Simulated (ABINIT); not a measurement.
# LiF (Griceite): G0W0 in ABINIT against the wavefunction cutoff in GW, part 2 of 2

How does the gap of LiF (Griceite) converge in the wavefunction cutoff in GW?

ABINIT 10.8.3; LDA and many-body steps on it, plane waves. Known limits of the many-body steps: not at the basis limit.

So far. Step 2 (Screening, 6×6×6 mesh, 17 bands, screening to 130.6 eV): Local fields lower ε∞ by 4 %. Step 5 (18 Ha): The gap on the mesh goes from 8.86 eV to 13.50 eV, a correction of +4.63 eV.

### 7. 27 Ha

This step: G0W0 on LDA, plane waves, norm-conserving pseudopotentials.

Contents of run.abi:

```
acell 3*1.0 Angstrom
rprim 
  0.000000000000 2.014000000000 2.014000000000
  2.014000000000 0.000000000000 2.014000000000
  2.014000000000 2.014000000000 -0.000000000000
ntypat 2
znucl 3 9
natom 2
typat 1 2
xred 
  0.000000000000 0.000000000000 0.000000000000
  0.500000000000 0.500000000000 0.500000000000
pp_dirpath "pseudos"
pseudos "Li.upf, F.upf"
ecut 36
ngkpt 6 6 6
nshiftk 1
shiftk 0 0 0
kptopt 1
chksymbreak 0
istwfk *1
occopt 1
irdwfk 1
optdriver 4
nband 17
gwcalctyp 0
ecutsigx 27
symsigma 1
nkptgw 1
kptgw 
  0.0000000000 0.0000000000 0.0000000000
bdgw 
  3 9
ecuteps 4.8
irdscr 1
ppmodel 1
ecutwfn 27
indata_prefix "in"
outdata_prefix "out"
tmpdata_prefix "tmp"
```

The run is started by

```sh
> OMP_NUM_THREADS=1 mpirun -n 4 abinit run.abi > log
```

Log:

```text
.Version 10.8.3 of ABINIT. v10.8.2 released Aug 2026.

 Symmetries : space group Fm -3 m (#225); Bravais cF (face-center cubic)
[... echo of the input left out ...]
== DATASET  1 ==================================================================
-   mpi_nproc: 4, omp_nthreads: 1 (-1 if OMP is not activated)

--- !DatasetInfo
iteration_state: {dtset: 1, }
dimensions: {natom: 2, nkpt: 16, mband: 17, nsppol: 1, nspinor: 1, nspden: 1, mpw: 754, }
cutoff_energies: {ecut:  27.0, pawecutdg:  -1.0, }
[...]
7  22.133 -10.803  -3.118  -3.475   0.873  -0.145  -7.126   3.676  25.809
        8  22.133 -10.803  -3.118  -3.475   0.873  -0.145  -7.126   3.676  25.809
        9  22.133 -10.803  -3.118  -3.475   0.873  -0.145  -7.126   3.676  25.809

== END DATASET(S) ==============================================================
================================================================================

 -outvars: echo values of variables after computation  --------
           etotal      0.0000000000E+00
            nband          17
             nkpt          16
          spgroup         225
 [... the other variables as echoed above ...]

 Calculation completed.
```

The job ended after 1.9 s (4 MPI ranks of Arm Neoverse V1, shared host; peak memory 0.09 GiB).

Numbers from this step:

- G0W0 gap on the points computed: 13.60 eV
- starting gap on the mesh: 8.864 eV
- k of the valence top: 0, 0, 0
- k of the conduction bottom: 0, 0, 0
- least direct G0W0 gap on the computed points: 13.60 eV

Against the run before, the gap moves by +0.102 eV.

### 8. Screening, 6×6×6 mesh, 17 bands, screening to 130.6 eV

This step: RPA screening on LDA, plane waves, norm-conserving pseudopotentials.

run.abi, as its differences from that of step 7:

```diff
@@ -23,16 +23,8 @@
 irdwfk 1
-optdriver 4
+optdriver 3
 nband 17
-gwcalctyp 0
-ecutsigx 27
-symsigma 1
-nkptgw 1
-kptgw 
-  0.0000000000 0.0000000000 0.0000000000
-bdgw 
-  3 9
 ecuteps 4.8
-irdscr 1
-ppmodel 1
-ecutwfn 27
+inclvkb 2
+awtr 1
+symchi 1
 indata_prefix "in"
```

Log:

```text
.Version 10.8.3 of ABINIT. v10.8.2 released Aug 2026.

 Symmetries : space group Fm -3 m (#225); Bravais cF (face-center cubic)
[... echo of the input left out ...]
== DATASET  1 ==================================================================
-   mpi_nproc: 4, omp_nthreads: 1 (-1 if OMP is not activated)

--- !DatasetInfo
iteration_state: {dtset: 1, }
dimensions: {natom: 2, nkpt: 16, mband: 17, nsppol: 1, nspinor: 1, nspden: 1, mpw: 1158, }
cutoff_energies: {ecut:  36.0, pawecutdg:  -1.0, }
[...]
--------------------------------------------------------------------------------
[... chi0 elements left out ...]
 For q-point:  0.000010 0.000020 0.000030
  dielectric constant =   2.0083
  dielectric constant without local fields =   2.0875

  Average fulfillment of the sum rule on Im[epsilon] for q-point    1 :     22.31  [%]
[... wings left out ...]
  q-point number  2        q = ( 0.166667, 0.000000, 0.000000) [r.l.u.]
--------------------------------------------------------------------------------
[... chi0 elements left out ...]
  Average fulfillment of the sum rule on Im[epsilon] for q-point    2 :     52.09  [%]

 [... 14 further q-points ...]
```

The job ended after 3.9 s (4 MPI ranks; peak memory 0.35 GiB; 15 s of CPU time).

Numbers from this step:

```yaml
eps_infinity_with_local_fields_on_this_mesh_along_the_program_s_q_direction: 2.008
the_same_without_local_fields: 2.087
plasma_frequency: 29.05 eV
plane_waves_in_the_screening_matrix: 59
```

### 9. 36 Ha

This step: G0W0 on LDA, plane waves, norm-conserving pseudopotentials.

run.abi, as its differences from that of step 8:

```diff
@@ -23,8 +23,15 @@
 irdwfk 1
-optdriver 3
+optdriver 4
 nband 17
+gwcalctyp 0
+ecutsigx 36
+symsigma 1
+nkptgw 1
+kptgw 
+  0.0000000000 0.0000000000 0.0000000000
+bdgw 
+  3 9
 ecuteps 4.8
-inclvkb 2
-awtr 1
-symchi 1
+irdscr 1
+ppmodel 1
 indata_prefix "in"
```

Log:

```text
.Version 10.8.3 of ABINIT. v10.8.2 released Aug 2026.

 Symmetries : space group Fm -3 m (#225); Bravais cF (face-center cubic)
[... echo of the input left out ...]
== DATASET  1 ==================================================================
-   mpi_nproc: 4, omp_nthreads: 1 (-1 if OMP is not activated)

--- !DatasetInfo
iteration_state: {dtset: 1, }
dimensions: {natom: 2, nkpt: 16, mband: 17, nsppol: 1, nspinor: 1, nspden: 1, mpw: 1158, }
cutoff_energies: {ecut:  36.0, pawecutdg:  -1.0, }
[...]
7  22.133 -10.804  -3.125  -3.475   0.874  -0.144  -7.131   3.674  25.807
        8  22.133 -10.804  -3.125  -3.475   0.874  -0.144  -7.131   3.674  25.807
        9  22.133 -10.804  -3.125  -3.475   0.874  -0.144  -7.131   3.674  25.807

== END DATASET(S) ==============================================================
================================================================================

 -outvars: echo values of variables after computation  --------
           etotal      0.0000000000E+00
            nband          17
             nkpt          16
          spgroup         225
 [... the other variables as echoed above ...]

 Calculation completed.
```

Elapsed: 2.1 s, on 4 MPI ranks; peak memory 0.12 GiB.

This step gave:

- G0W0 gap on the points computed: 13.63 eV
- starting gap on the mesh: 8.864 eV
- k of the valence top: 0, 0, 0
- k of the conduction bottom: 0, 0, 0
- least direct G0W0 gap on the computed points: 13.63 eV

Against the run before, the gap moves by +0.031 eV.

### 10. Side by side

Times are wall times on 4 MPI ranks of Arm Neoverse V1, shared host, good to a factor of about two. A run's time includes the screening step that it read.

```
    run   mesh  bands  screening cutoff (eV)  DFT gap (eV)  gap on the mesh (eV)  direct (eV)  ε∞ used   time
10.8 Ha  6×6×6     17                  130.6         8.864                13.232       13.232     2.11  4.6 s
  18 Ha  6×6×6     17                  130.6         8.864                13.496       13.496     2.03  4.8 s
  27 Ha  6×6×6     17                  130.6         8.864                13.598       13.598     2.01  6.2 s
  36 Ha  6×6×6     17                  130.6         8.864                13.629       13.629     2.01    6 s
```

### 11. Results

* 10.8 Ha: 13.232 eV
* 18 Ha: 13.496 eV
* 27 Ha: 13.598 eV
* 36 Ha: 13.629 eV
* known limits: not at the basis limit

The setting moved: wavefunction cutoff in GW. From 10.8 Ha to 36 Ha the gap moves by +0.40 eV. The last step still moves it by +0.031 eV. Bands and screening cutoff are coupled, so a series along one setting does not show full convergence. The exchange cutoff follows the wavefunction cutoff here. Bands and cutoff are finite, so the gap is not at the basis limit. The miss can reach some tenths of an eV and take either sign; the mesh is an error of its own. In the G0W0 runs levels were corrected at 1 k point alone, so a gap called «on the mesh» is the least over those, and an edge elsewhere would be missed.

[Paths, hosts, dates, memory and timing lines, banners, echoed tables and standing remarks are left out of the program output.]

[Logs are printed without paths, hosts, clocks, repeated set-up lines and the standing remarks that a program may print on its own settings, such as how far it seeks lower states.]

[Runs of the session that timed out or met a known fault of the program may be left out.]

[Hosts, paths, dates, database ids (printed as entryN), source tags and the programs' standing remarks are cut or masked in the printed files.]

[G0W0 gaps are taken among the corrected bands and points alone; a level outside them can change the order at an edge.]

[Where the unnamed code stands beside ABINIT at settings called matched, ABINIT's density can come from a denser mesh and the files from another edition; pairs whose starting gaps differed by over 0.03 eV were left out, so agreement reads better than it is.]
